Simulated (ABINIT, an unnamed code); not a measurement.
Planning a run of ABINIT 10.8.3.22 (patched build) on K2LiAlH6 (Fm-3m). The input:

```
acell 3*1.0 Angstrom
rprim 
  -0.000000000000 3.880349530400 3.880349530400
  3.880349530400 0.000000000000 3.880349530400
  3.880349530400 3.880349530400 0.000000000000
ntypat 4
znucl 19 3 13 1
natom 10
typat 1 1 2 3 4 4 4 4 4 4
xred 
  0.750000000000 0.750000000000 0.750000000000
  0.250000000000 0.250000000000 0.250000000000
  0.500000000000 0.500000000000 0.500000000000
  0.000000000000 -0.000000000000 -0.000000000000
  0.772107360000 0.227892640000 0.227892640000
  0.772107360000 0.227892640000 0.772107360000
  0.227892640000 0.772107360000 0.772107360000
  0.227892640000 0.772107360000 0.227892640000
  0.227892640000 0.227892640000 0.772107360000
  0.772107360000 0.772107360000 0.227892640000
pp_dirpath "pseudos"
pseudos "K.upf, Li.upf, Al.upf, H.upf"
ecut 33
ngkpt 2 2 2
nshiftk 1
shiftk 0 0 0
kptopt 1
chksymbreak 0
istwfk *1
occopt 1
irdwfk 1
optdriver 4
nband 92
gwcalctyp 0
ecutsigx 33
symsigma 1
nkptgw 2
kptgw 
  0.5000000000 0.5000000000 0.0000000000
  0.0000000000 0.0000000000 0.0000000000
bdgw 
  14 18
  14 19
ecuteps 4.2
irdscr 1
ppmodel 1
indata_prefix "in"
outdata_prefix "out"
tmpdata_prefix "tmp"
```

```sh
abinit run.abi > log
```

**Question.** How long will it take on 1 MPI rank of Arm Neoverse V2, shared host, and how much memory?

It took 20 s; on shared hardware allow 9.9 s to 40 s. Peak host memory was 0.44 GiB.

[Paths, hosts, dates, memory and timing lines, banners, echoed tables and standing remarks are left out of the program output.]

[Logs are printed without paths, hosts, clocks, repeated set-up lines and the standing remarks that a program may print on its own settings, such as how far it seeks lower states.]

[Runs of the session that timed out or met a known fault of the program may be left out.]

[Hosts, paths, dates, database ids (printed as entryN), source tags and the programs' standing remarks are cut or masked in the printed files.]

[G0W0 gaps are taken among the corrected bands and points alone; a level outside them can change the order at an edge.]

[Where the unnamed code stands beside ABINIT at settings called matched, ABINIT's density can come from a denser mesh and the files from another edition; pairs whose starting gaps differed by over 0.03 eV were left out, so agreement reads better than it is.]
